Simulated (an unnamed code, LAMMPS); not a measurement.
**Site preference of Al in place of Si in glassy 63SiO2-14B2O3-11Na2O-11CaO (mol %) (111 atoms)**

Aim: make Al in place of Si at several sites of glassy 63SiO2-14B2O3-11Na2O-11CaO (mol %) (111 atoms), relax each, and compare their energies.

Calculated with the unnamed code; Kohn-Sham DFT, PBE, PAW (set soft_2), plane waves.

### Step 1. The starting structure

The cell holds 111 atoms: 22 Si, 10 B, 8 Na, 4 Ca and 67 O. Cell: a = 11.089 Å, b = 11.089 Å, c = 11.089 Å, α = 90.0°, β = 90.0°, γ = 90.0°. 111 atoms (22 Si, 10 B, 8 Na, 4 Ca, 67 O) placed at random at 2.33 g/cm³, melted at 3000 K for 20 ps at fixed volume with the Buckingham and Coulomb pair potential of Guillot and Sator (Geochim. Cosmochim. Acta 71, 1249 (2007)) with the boron terms of Wang et al. (J. Non-Cryst. Solids 498, 294 (2018)). Quenched from 3000 K to 300 K at 100 K/ps and fixed volume, held 10 ps at zero pressure.

What the set-up can't give: The quench rate of 100 K/ps is orders of magnitude faster than experiment, which tends to freeze in extra defects. The starting topology of bonds comes from the classical model, and needn't be the one that DFT or experiment would give. Only the Γ point is sampled, in a cell whose shortest periodic width is 11 Å.

### Step 2. Single point at the start

The forces at the start show how far the geometry lies from a minimum of this functional.

Input file input.yaml:

```yaml
crystal:
  lattice:
    - [11.08914, 0.0, 0.0]
    - [0.0, 11.08914, 0.0]
    - [0.0, 0.0, 11.08914]
  atoms:
    - { symbol: Si, position: [0.23045, 0.48971, 0.83232] }
    - { symbol: Si, position: [0.7712, 0.15119, 0.6825] }
    - { symbol: Si, position: [0.32912, 0.96176, 0.31818] }
    - { symbol: Si, position: [0.18069, 0.7897, 0.65443] }
    - { symbol: Si, position: [0.42371, 0.89542, 0.96798] }
    - { symbol: Si, position: [0.94708, 0.13932, 0.45219] }
    - { symbol: Si, position: [0.61814, 0.89996, 0.55858] }
    - { symbol: Si, position: [0.71416, 0.04533, 0.34819] }
    - { symbol: Si, position: [0.38029, 0.29643, 0.39021] }
    - { symbol: Si, position: [0.24626, 0.69378, 0.25435] }
    - { symbol: Si, position: [0.47142, 0.53524, 0.72049] }
    - { symbol: Si, position: [0.02523, 0.02036, 0.15139] }
    - { symbol: Si, position: [0.07639, 0.35477, 0.63819] }
    - { symbol: Si, position: [0.10685, 0.26991, 0.30245] }
    - { symbol: Si, position: [0.80837, 0.56802, 0.81659] }
    - { symbol: Si, position: [0.05363, 0.70118, 0.89301] }
    - { symbol: Si, position: [0.84626, 0.29445, 0.91336] }
    - { symbol: Si, position: [0.34104, 0.30714, 0.03674] }
    - { symbol: Si, position: [0.60863, 0.3337, 0.05083] }
    - { symbol: Si, position: [0.49623, 0.25338, 0.65208] }
    - { symbol: Si, position: [0.10072, 0.57197, 0.47458] }
    - { symbol: Si, position: [0.67692, 0.64996, 0.57952] }
    - { symbol: B, position: [0.59504, 0.59237, 0.9509] }
    - { symbol: B, position: [0.24792, 0.06327, 0.06729] }
    - { symbol: B, position: [0.01905, 0.75586, 0.14807] }
    - { symbol: B, position: [0.37494, 0.48602, 0.23751] }
    - { symbol: B, position: [0.9162, 0.56672, 0.28792] }
    - { symbol: B, position: [0.16885, 0.00901, 0.51043] }
    - { symbol: B, position: [0.41366, 0.8451, 0.70997] }
    - { symbol: B, position: [0.47102, 0.72751, 0.12793] }
    - { symbol: B, position: [0.56388, 0.86174, 0.31742] }
    - { symbol: B, position: [0.60516, 0.25479, 0.28582] }
    - { symbol: Na, position: [0.67681, 0.83497, 0.8338] }
    - { symbol: Na, position: [0.66018, 0.5521, 0.24617] }
    - { symbol: Na, position: [0.21207, 0.12479, 0.78378] }
    - { symbol: Na, position: [0.74886, 0.82217, 0.05051] }
    - { symbol: Na, position: [0.48307, 0.0858, 0.13701] }
    - { symbol: Na, position: [0.97486, 0.0396, 0.86418] }
    - { symbol: Na, position: [0.87722, 0.81101, 0.38272] }
    - { symbol: Na, position: [0.38438, 0.65365, 0.47296] }
    - { symbol: Ca, position: [0.01099, 0.5059, 0.07315] }
    - { symbol: Ca, position: [0.59501, 0.10925, 0.88541] }
    - { symbol: Ca, position: [0.86627, 0.2449, 0.17689] }
    - { symbol: Ca, position: [0.81944, 0.40581, 0.44926] }
    - { symbol: O, position: [0.83912, 0.20377, 0.80083] }
    - { symbol: O, position: [0.72825, 0.26073, 0.99652] }
    - { symbol: O, position: [0.94229, 0.40155, 0.62588] }
    - { symbol: O, position: [0.4797, 0.22526, 0.30857] }
    - { symbol: O, position: [0.30855, 0.39284, 0.91735] }
    - { symbol: O, position: [0.05659, 0.0458, 0.45886] }
    - { symbol: O, position: [0.51989, 0.59363, 0.84402] }
    - { symbol: O, position: [0.43164, 0.17221, 0.75152] }
    - { symbol: O, position: [0.39039, 0.44619, 0.35507] }
    - { symbol: O, position: [0.14516, 0.44183, 0.52432] }
    - { symbol: O, position: [0.9889, 0.26899, 0.39655] }
    - { symbol: O, position: [0.32528, 0.78278, 0.6467] }
    - { symbol: O, position: [0.65876, 0.28885, 0.40077] }
    - { symbol: O, position: [0.12466, 0.40976, 0.76439] }
    - { symbol: O, position: [0.87026, 0.15496, 0.57724] }
    - { symbol: O, position: [0.56552, 0.81876, 0.44352] }
    - { symbol: O, position: [0.01447, 0.87923, 0.19648] }
    - { symbol: O, position: [0.56393, 0.92826, 0.99012] }
    - { symbol: O, position: [0.67081, 0.02322, 0.49253] }
    - { symbol: O, position: [0.25562, 0.19622, 0.06722] }
    - { symbol: O, position: [0.93702, 0.64178, 0.82431] }
    - { symbol: O, position: [0.732, 0.60579, 0.4492] }
    - { symbol: O, position: [0.82595, 0.43393, 0.86594] }
    - { symbol: O, position: [0.27892, 0.02381, 0.19168] }
    - { symbol: O, position: [0.09987, 0.3987, 0.23493] }
    - { symbol: O, position: [0.05909, 0.1487, 0.22466] }
    - { symbol: O, position: [0.27793, 0.81832, 0.31819] }
    - { symbol: O, position: [0.19046, 0.62111, 0.36779] }
    - { symbol: O, position: [0.47524, 0.95614, 0.31631] }
    - { symbol: O, position: [0.85332, 0.0754, 0.35877] }
    - { symbol: O, position: [0.11892, 0.67964, 0.57635] }
    - { symbol: O, position: [0.61828, 0.34722, 0.19323] }
    - { symbol: O, position: [0.96241, 0.30472, 0.99527] }
    - { symbol: O, position: [0.93881, 0.66625, 0.21249] }
    [... 27 atom lines left out ...]
    - { symbol: O, position: [0.70003, 0.79088, 0.60783] }
    - { symbol: O, position: [0.6673, 0.14297, 0.24414] }
    - { symbol: O, position: [0.27077, 0.02024, 0.43617] }
    - { symbol: O, position: [0.72588, 0.01465, 0.73438] }
    - { symbol: O, position: [0.33184, 0.0109, 0.98542] }
    - { symbol: O, position: [0.54629, 0.65991, 0.05207] }
kpoints:
  mp_grid: { grid: [1, 1, 1] }
hamiltonian:
  xc: pbe
scf:
  occupations: { method: fermi_dirac, width: 0.025 }
output:
  forces: true
```

Run with:

```bash
$ dft run input.yaml --threads 4 --pin off --max-ram 8192MiB --backend cpu --events-out ev --progress --plain --runs-dir out
```

Numbers of over 12 decimals in the logs are rounded to 6 here.

Log:

```text
[...]
Pseudopotentials: kind: paw
Pseudopotential: Si, paw, valence charge 4, recommended cutoff 420 eV (normal), Si.paw
Pseudopotential: B, paw, valence charge 3, recommended cutoff 420 eV (normal), B.paw
Pseudopotential: Na, paw, valence charge 9, recommended cutoff 420 eV (normal), Na.paw
Pseudopotential: Ca, paw, valence charge 10, recommended cutoff 420 eV (normal), Ca.paw
Pseudopotential: O, paw, valence charge 6, recommended cutoff 420 eV (normal), O.paw
[...]
Crystal: 111 atoms, lattice volume = 1363.621 Å³
Basis set: ecut = 420 eV, 26745 PW (Γ), exchange–correlation on 150×150×150 points (8 copies of the dense FFT grid, shifted against one another)
Bands: 427, of which v1, the nominal top of the filled ones, is band 316 counted from 1 (315 counted from 0)
Symmetry: 1 space group operations
Space group: P1 (ITA 1), of the structure as read, at distance tolerance 1.1e-4 Å
k-points: 1
[...]
Initial density: superposition of atomic densities (neutral atoms: chi_scale 0, normalization atom), corrected by the library's trained network
Initial wavefunctions: pseudopotential atomic-orbital guess
[...]
SCF iter   1: F=—  HF=-72830.314440 eV  |F-HF|=—  |Δ(HF+E_count)|=         —  Δρ=3.02e-3  dr2=2.02e-1  ethr=1.77e-3  ⟨swp⟩=7.0  Hψ=2066  notcnv=0  defer=85
preconditioner: auto → Resta (q_TF=auto, 2.400 Å⁻¹)  ε∞=3.1  [insulator: Δε(μ)=2.649 eV  Ē_g=17.115 eV  σ=0.025 eV  W_gap=1.00  n_scr=304 (ndim 8)  ℏωp=24.8 eV  f_vac=0.128  D(μ)=0.00/eV (n_scr^D=0)  ε∞_Penn≈3.1]
SCF iter   2: F=—  HF=-72830.286886 eV  |F-HF|=—  |Δ(HF+E_count)|=   2.76e-2  Δρ=1.73e-3  dr2=4.67e-2  ethr=3.20e-5  ⟨swp⟩=2.0  Hψ=700  notcnv=0  defer=106
SCF iter   3: F=—  HF=-72830.282965 eV  |F-HF|=—  |Δ(HF+E_count)|=   3.92e-3  Δρ=7.37e-4  dr2=1.44e-2  ethr=7.40e-6  ⟨swp⟩=2.0  Hψ=530  notcnv=0  defer=45
automatic band count: iteration 3 solves 366 bands in place of 427: the levels show a gap, and the empty bands left out lie too high to hold charge; the band table lists the bands solved (type scf.n_extra_bands for more)
SCF iter   4: F=—  HF=-72830.281172 eV  |F-HF|=—  |Δ(HF+E_count)|=   1.79e-3  Δρ=2.87e-4  dr2=1.34e-3  ethr=2.27e-6  ⟨swp⟩=2.0  Hψ=529  notcnv=0  defer=45
SCF iter   5: F=—  HF=-72830.281196 eV  |F-HF|=—  |Δ(HF+E_count)|=   2.42e-5  Δρ=1.71e-4  dr2=3.57e-4  ethr=2.12e-7  ⟨swp⟩=2.0  Hψ=548  notcnv=0  defer=45
[...]
SCF iter   9: F=—  HF=-72830.278393 eV  |F-HF|=—  |Δ(HF+E_count)|=   2.94e-7  Δρ=2.86e-6  dr2=1.35e-7  ethr=2.66e-10  ⟨swp⟩=2.0  Hψ=531  notcnv=0  defer=45
SCF iter  10: F=-72830.278393 eV  HF=-72830.278393 eV  |F-HF|=1.60e-8  |Δ(HF+E_count)|=   1.22e-7  Δρ=2.07e-6  dr2=4.94e-8  ethr=1.58e-11  ⟨swp⟩=4.0  Hψ=1198  notcnv=0
SCF 1 converged in 10 iterations: F = -72830.278393 eV  dr2 = 4.94e-8
[...]
SCF converged after 10 iterations
Free energy (F): -72830.278393 eV
Harris-Foulkes:  -72830.278393 eV  (|F-HF|=1.60e-8)
Internal energy: -72830.278393 eV  (E = F + TS)
E sigma→0 (E₀):  -72830.278393 eV
Fermi energy:    6.474415 eV
--- Per-component energies (eV) ---
[...]
Σ components = -72830.278393   (vs F -72830.278393, Δ=0.00e0)
--- Forces (eV/Å), atoms counted from 1 ---
  atom   1  Si    -0.52084522    -2.56111969    -0.69719414
  atom   2  Si    -2.89969879    -2.07327643    -0.69258495
  atom   3  Si    -0.20270532    -1.16461734    -3.06397092
  atom   4  Si    -1.68821166    -0.70892948     0.20446075
[...]
atom 111  O      0.17917686     0.77384470     0.63164878
  max |Σ_I F_I| component: 9.04e-5 eV/Å
```

Elapsed: 13 s, on 4 threads of Arm Neoverse V2, shared host; peak memory 1.9 GiB; 49 s of CPU time.

Reading the cycles: dr2 is the Hartree energy of the density residual (eV), the measure of convergence; HF is the Harris–Foulkes estimate of the energy, which meets the free energy F at convergence.

The r.m.s. force at the start is 1.1 eV/Å.

### Step 3. Relaxation

With the cell held, the atoms are moved downhill towards a nearby minimum.

Input file input.yaml:

```yaml
crystal:
  lattice:
    - [11.08914, 0.0, 0.0]
    - [0.0, 11.08914, 0.0]
    - [0.0, 0.0, 11.08914]
  atoms:
    [... the 111 atom lines of step 2 ...]
kpoints:
  mp_grid: { grid: [1, 1, 1] }
hamiltonian:
  xc: pbe
scf:
  occupations: { method: fermi_dirac, width: 0.025 }
output:
  forces: true
relax:
  f_tol: 0.05
  max_steps: 120
```

Log:

```text
[...]
Crystal: 111 atoms, lattice volume = 1363.621 Å³
Basis set: ecut = 420 eV, 26745 PW (Γ), exchange–correlation on 150×150×150 points (8 copies of the dense FFT grid, shifted against one another)
Bands: 427, of which v1, the nominal top of the filled ones, is band 316 counted from 1 (315 counted from 0)
Symmetry: 1 space group operations
[...]
k-points: 1
[...]
SCF iter   1: F=—  HF=-72830.314440 eV  |F-HF|=—  |Δ(HF+E_count)|=         —  Δρ=3.02e-3  dr2=2.02e-1  ethr=1.77e-3  ⟨swp⟩=7.0  Hψ=2066  notcnv=0  defer=85
[...]
SCF iter   5: F=—  HF=-72830.278373 eV  |F-HF|=—  |Δ(HF+E_count)|=   1.29e-5  Δρ=1.72e-4  dr2=3.62e-4  ethr=2.13e-7  ⟨swp⟩=2.0  Hψ=548  notcnv=0  defer=106
SCF iter   6: F=-72830.278383 eV  HF=-72830.278374 eV  |F-HF|=9.03e-6  |Δ(HF+E_count)|=   1.12e-6  Δρ=4.48e-5  dr2=3.07e-5  ethr=9.89e-9  ⟨swp⟩=3.0  Hψ=1308  notcnv=0
SCF 1 converged in 6 iterations: F = -72830.278383 eV  dr2 = 3.07e-5
[...]
relax step   1: F+E_penalty+E_count = -72830.27838295 eV  Δ(F+E_penalty+E_count) = +0.000e0 eV  max|allowed force component| = 4.000e0 eV/Å  Δτ_max = 0.0000 Å  (6 SCF iters, dr2 threshold 6.25e-5 eV, accepted)
[...]
relax step   2: F+E_penalty+E_count = -72835.24582024 eV  Δ(F+E_penalty+E_count) = -4.967e0 eV  max|allowed force component| = 2.562e0 eV/Å  Δτ_max = 0.1950 Å  (7 SCF iters, dr2 threshold 1.00e-4 eV, accepted)
[...]
relax step   3: F+E_penalty+E_count = -72838.13864661 eV  Δ(F+E_penalty+E_count) = -2.893e0 eV  max|allowed force component| = 1.192e0 eV/Å  Δτ_max = 0.1950 Å  (7 SCF iters, dr2 threshold 1.00e-4 eV, accepted)
relax step   4: F+E_penalty+E_count = -72839.02468969 eV  Δ(F+E_penalty+E_count) = -8.860e-1 eV  max|allowed force component| = 1.640e0 eV/Å  Δτ_max = 0.1956 Å  (7 SCF iters, dr2 threshold 1.00e-4 eV, accepted)
relax step   5: F+E_penalty+E_count = -72839.56443646 eV  Δ(F+E_penalty+E_count) = -5.397e-1 eV  max|allowed force component| = 1.013e0 eV/Å  Δτ_max = 0.2000 Å  (6 SCF iters, dr2 threshold 1.00e-4 eV, accepted)
relax step   6: F+E_penalty+E_count = -72840.00950247 eV  Δ(F+E_penalty+E_count) = -4.451e-1 eV  max|allowed force component| = 3.273e-1 eV/Å  Δτ_max = 0.1952 Å  (6 SCF iters, dr2 threshold 1.00e-4 eV, accepted)
relax step   7: F+E_penalty+E_count = -72840.30829957 eV  Δ(F+E_penalty+E_count) = -2.988e-1 eV  max|allowed force component| = 3.339e-1 eV/Å  Δτ_max = 0.2000 Å  (7 SCF iters, dr2 threshold 1.12e-5 eV, accepted)
relax step   8: F+E_penalty+E_count = -72840.55815684 eV  Δ(F+E_penalty+E_count) = -2.499e-1 eV  max|allowed force component| = 3.429e-1 eV/Å  Δτ_max = 0.1935 Å  (8 SCF iters, dr2 threshold 1.16e-5 eV, accepted)
relax step   9: F+E_penalty+E_count = -72840.71936374 eV  Δ(F+E_penalty+E_count) = -1.612e-1 eV  max|allowed force component| = 3.207e-1 eV/Å  Δτ_max = 0.1814 Å  (6 SCF iters, dr2 threshold 1.00e-4 eV, accepted)
relax step  10: F+E_penalty+E_count = -72840.91278800 eV  Δ(F+E_penalty+E_count) = -1.934e-1 eV  max|allowed force component| = 4.847e-1 eV/Å  Δτ_max = 0.1971 Å  (6 SCF iters, dr2 threshold 9.00e-5 eV, accepted)
relax step  11: F+E_penalty+E_count = -72841.11916018 eV  Δ(F+E_penalty+E_count) = -2.064e-1 eV  max|allowed force component| = 6.463e-1 eV/Å  Δτ_max = 0.1537 Å  (6 SCF iters, dr2 threshold 1.00e-4 eV, accepted)
relax step  12: F+E_penalty+E_count = -72841.17372449 eV  Δ(F+E_penalty+E_count) = -5.456e-2 eV  max|allowed force component| = 9.751e-1 eV/Å  Δτ_max = 0.1894 Å  (7 SCF iters, dr2 threshold 1.00e-4 eV, accepted)
relax step  13: F+E_penalty+E_count = -72841.38089776 eV  Δ(F+E_penalty+E_count) = -2.072e-1 eV  max|allowed force component| = 4.021e-1 eV/Å  Δτ_max = 0.1362 Å  (6 SCF iters, dr2 threshold 1.00e-4 eV, accepted)
relax step  14: F+E_penalty+E_count = -72841.48211062 eV  Δ(F+E_penalty+E_count) = -1.012e-1 eV  max|allowed force component| = 2.303e-1 eV/Å  Δτ_max = 0.2000 Å  (7 SCF iters, dr2 threshold 2.75e-5 eV, accepted)
relax step  15: F+E_penalty+E_count = -72841.52278431 eV  Δ(F+E_penalty+E_count) = -4.067e-2 eV  max|allowed force component| = 2.462e-1 eV/Å  Δτ_max = 0.1702 Å  (7 SCF iters, dr2 threshold 9.02e-6 eV, accepted)
relax step  16: F+E_penalty+E_count = -72841.54710099 eV  Δ(F+E_penalty+E_count) = -2.432e-2 eV  max|allowed force component| = 1.413e-1 eV/Å  Δτ_max = 0.0427 Å  (6 SCF iters, dr2 threshold 1.99e-5 eV, accepted)
relax step  17: F+E_penalty+E_count = -72841.65965871 eV  Δ(F+E_penalty+E_count) = -1.126e-1 eV  max|allowed force component| = 2.764e-1 eV/Å  Δτ_max = 0.2000 Å  (8 SCF iters, dr2 threshold 6.58e-6 eV, accepted)
relax step  18: F+E_penalty+E_count = -72841.72515004 eV  Δ(F+E_penalty+E_count) = -6.549e-2 eV  max|allowed force component| = 7.745e-1 eV/Å  Δτ_max = 0.2000 Å  (7 SCF iters, dr2 threshold 2.52e-5 eV, accepted)
relax step  19: F+E_penalty+E_count = -72841.82078923 eV  Δ(F+E_penalty+E_count) = -9.564e-2 eV  max|allowed force component| = 4.488e-1 eV/Å  Δτ_max = 0.0681 Å  (5 SCF iters, dr2 threshold 1.00e-4 eV, accepted)
relax step  20: F+E_penalty+E_count = -72841.88920515 eV  Δ(F+E_penalty+E_count) = -6.842e-2 eV  max|allowed force component| = 2.305e-1 eV/Å  Δτ_max = 0.0913 Å  (6 SCF iters, dr2 threshold 6.77e-5 eV, accepted)
relax step  21: F+E_penalty+E_count = -72841.94607767 eV  Δ(F+E_penalty+E_count) = -5.687e-2 eV  max|allowed force component| = 2.335e-1 eV/Å  Δτ_max = 0.2000 Å  (7 SCF iters, dr2 threshold 1.40e-5 eV, accepted)
relax step  22: F+E_penalty+E_count = -72841.96737075 eV  Δ(F+E_penalty+E_count) = -2.129e-2 eV  max|allowed force component| = 2.268e-1 eV/Å  Δτ_max = 0.0349 Å  (6 SCF iters, dr2 threshold 1.44e-5 eV, accepted)
relax step  23: F+E_penalty+E_count = -72841.94387536 eV  Δ(F+E_penalty+E_count) = +2.350e-2 eV  max|allowed force component| = 3.165e-1 eV/Å  Δτ_max = 0.2000 Å  (7 SCF iters, dr2 threshold 4.85e-5 eV, rejected (line search))
relax step  24: F+E_penalty+E_count = -72842.01227031 eV  Δ(F+E_penalty+E_count) = -4.490e-2 eV  max|allowed force component| = 8.398e-2 eV/Å  Δτ_max = 0.0955 Å  (9 SCF iters, accepted)
relax step  25: F+E_penalty+E_count = -72842.01041960 eV  Δ(F+E_penalty+E_count) = +1.851e-3 eV  max|allowed force component| = 3.310e-1 eV/Å  Δτ_max = 0.0975 Å  (9 SCF iters, rejected (line search))
relax step  26: F+E_penalty+E_count = -72842.02167614 eV  Δ(F+E_penalty+E_count) = -9.406e-3 eV  max|allowed force component| = 9.283e-2 eV/Å  Δτ_max = 0.0469 Å  (8 SCF iters, accepted)
relax step  27: F+E_penalty+E_count = -72842.02293471 eV  Δ(F+E_penalty+E_count) = -1.259e-3 eV  max|allowed force component| = 1.619e-1 eV/Å  Δτ_max = 0.0235 Å  (8 SCF iters, accepted)
relax step  28: F+E_penalty+E_count = -72842.00591667 eV  Δ(F+E_penalty+E_count) = +1.702e-2 eV  max|allowed force component| = 1.624e-1 eV/Å  Δτ_max = 0.0750 Å  (6 SCF iters, dr2 threshold 2.62e-5 eV, rejected (line search))
[...]
relax step  29: F+E_penalty+E_count = -72842.02685685 eV  Δ(F+E_penalty+E_count) = -3.922e-3 eV  max|allowed force component| = 3.106e-2 eV/Å  Δτ_max = 0.0178 Å  (8 SCF iters, accepted)
SCF converged after 8 iterations
Free energy (F): -72842.026857 eV
[...]
Internal energy: -72842.026857 eV  (E = F + TS)
E sigma→0 (E₀):  -72842.026857 eV
Fermi energy:    6.118658 eV
[...]
Σ components = -72842.026857   (vs F -72842.026857, Δ=0.00e0)
--- Forces (eV/Å), atoms counted from 1 ---
  atom   1  Si     0.01003988     0.02007493     0.00365293
  atom   2  Si    -0.00195161     0.00640432     0.00259820
  atom   3  Si    -0.00055147    -0.00312962    -0.00511366
  atom   4  Si    -0.00120470     0.00446124    -0.00210708
[...]
atom 111  O     -0.00690332    -0.00604001    -0.00772857
  max |Σ_I F_I| component: 1.43e-4 eV/Å
--- Relaxed structure (29 steps of the walk, 26 accepted, 0 SCFs on fresh bases) ---
  F+E_penalty+E_count = -72842.02685685 eV   max|allowed force component| = 3.106e-2 eV/Å
  atoms:
    - { symbol: Si, position: [0.208459, 0.494395, 0.841938] }
    - { symbol: Si, position: [0.782802, 0.169787, 0.684755] }
    - { symbol: Si, position: [0.313968, 0.939060, 0.287035] }
    - { symbol: Si, position: [0.179702, 0.820113, 0.668846] }
[...]
- { symbol: O, position: [0.597885, 0.662992, 0.086620] }
```

Run time: 5 min. Hardware: 4 threads; peak memory 1.9 GiB.

The relaxation converged after 29 steps, 11.7 eV below its start, with a largest force component of 0.031 eV/Å.

(Part 1 of 3 ends here.)

[Logs are printed without paths, hosts, clocks, repeated set-up lines and the standing remarks that a program may print on its own settings, such as how far it seeks lower states.]

[Hosts, paths, dates, database ids (printed as entryN), source tags and the programs' standing remarks are cut or masked in the printed files.]
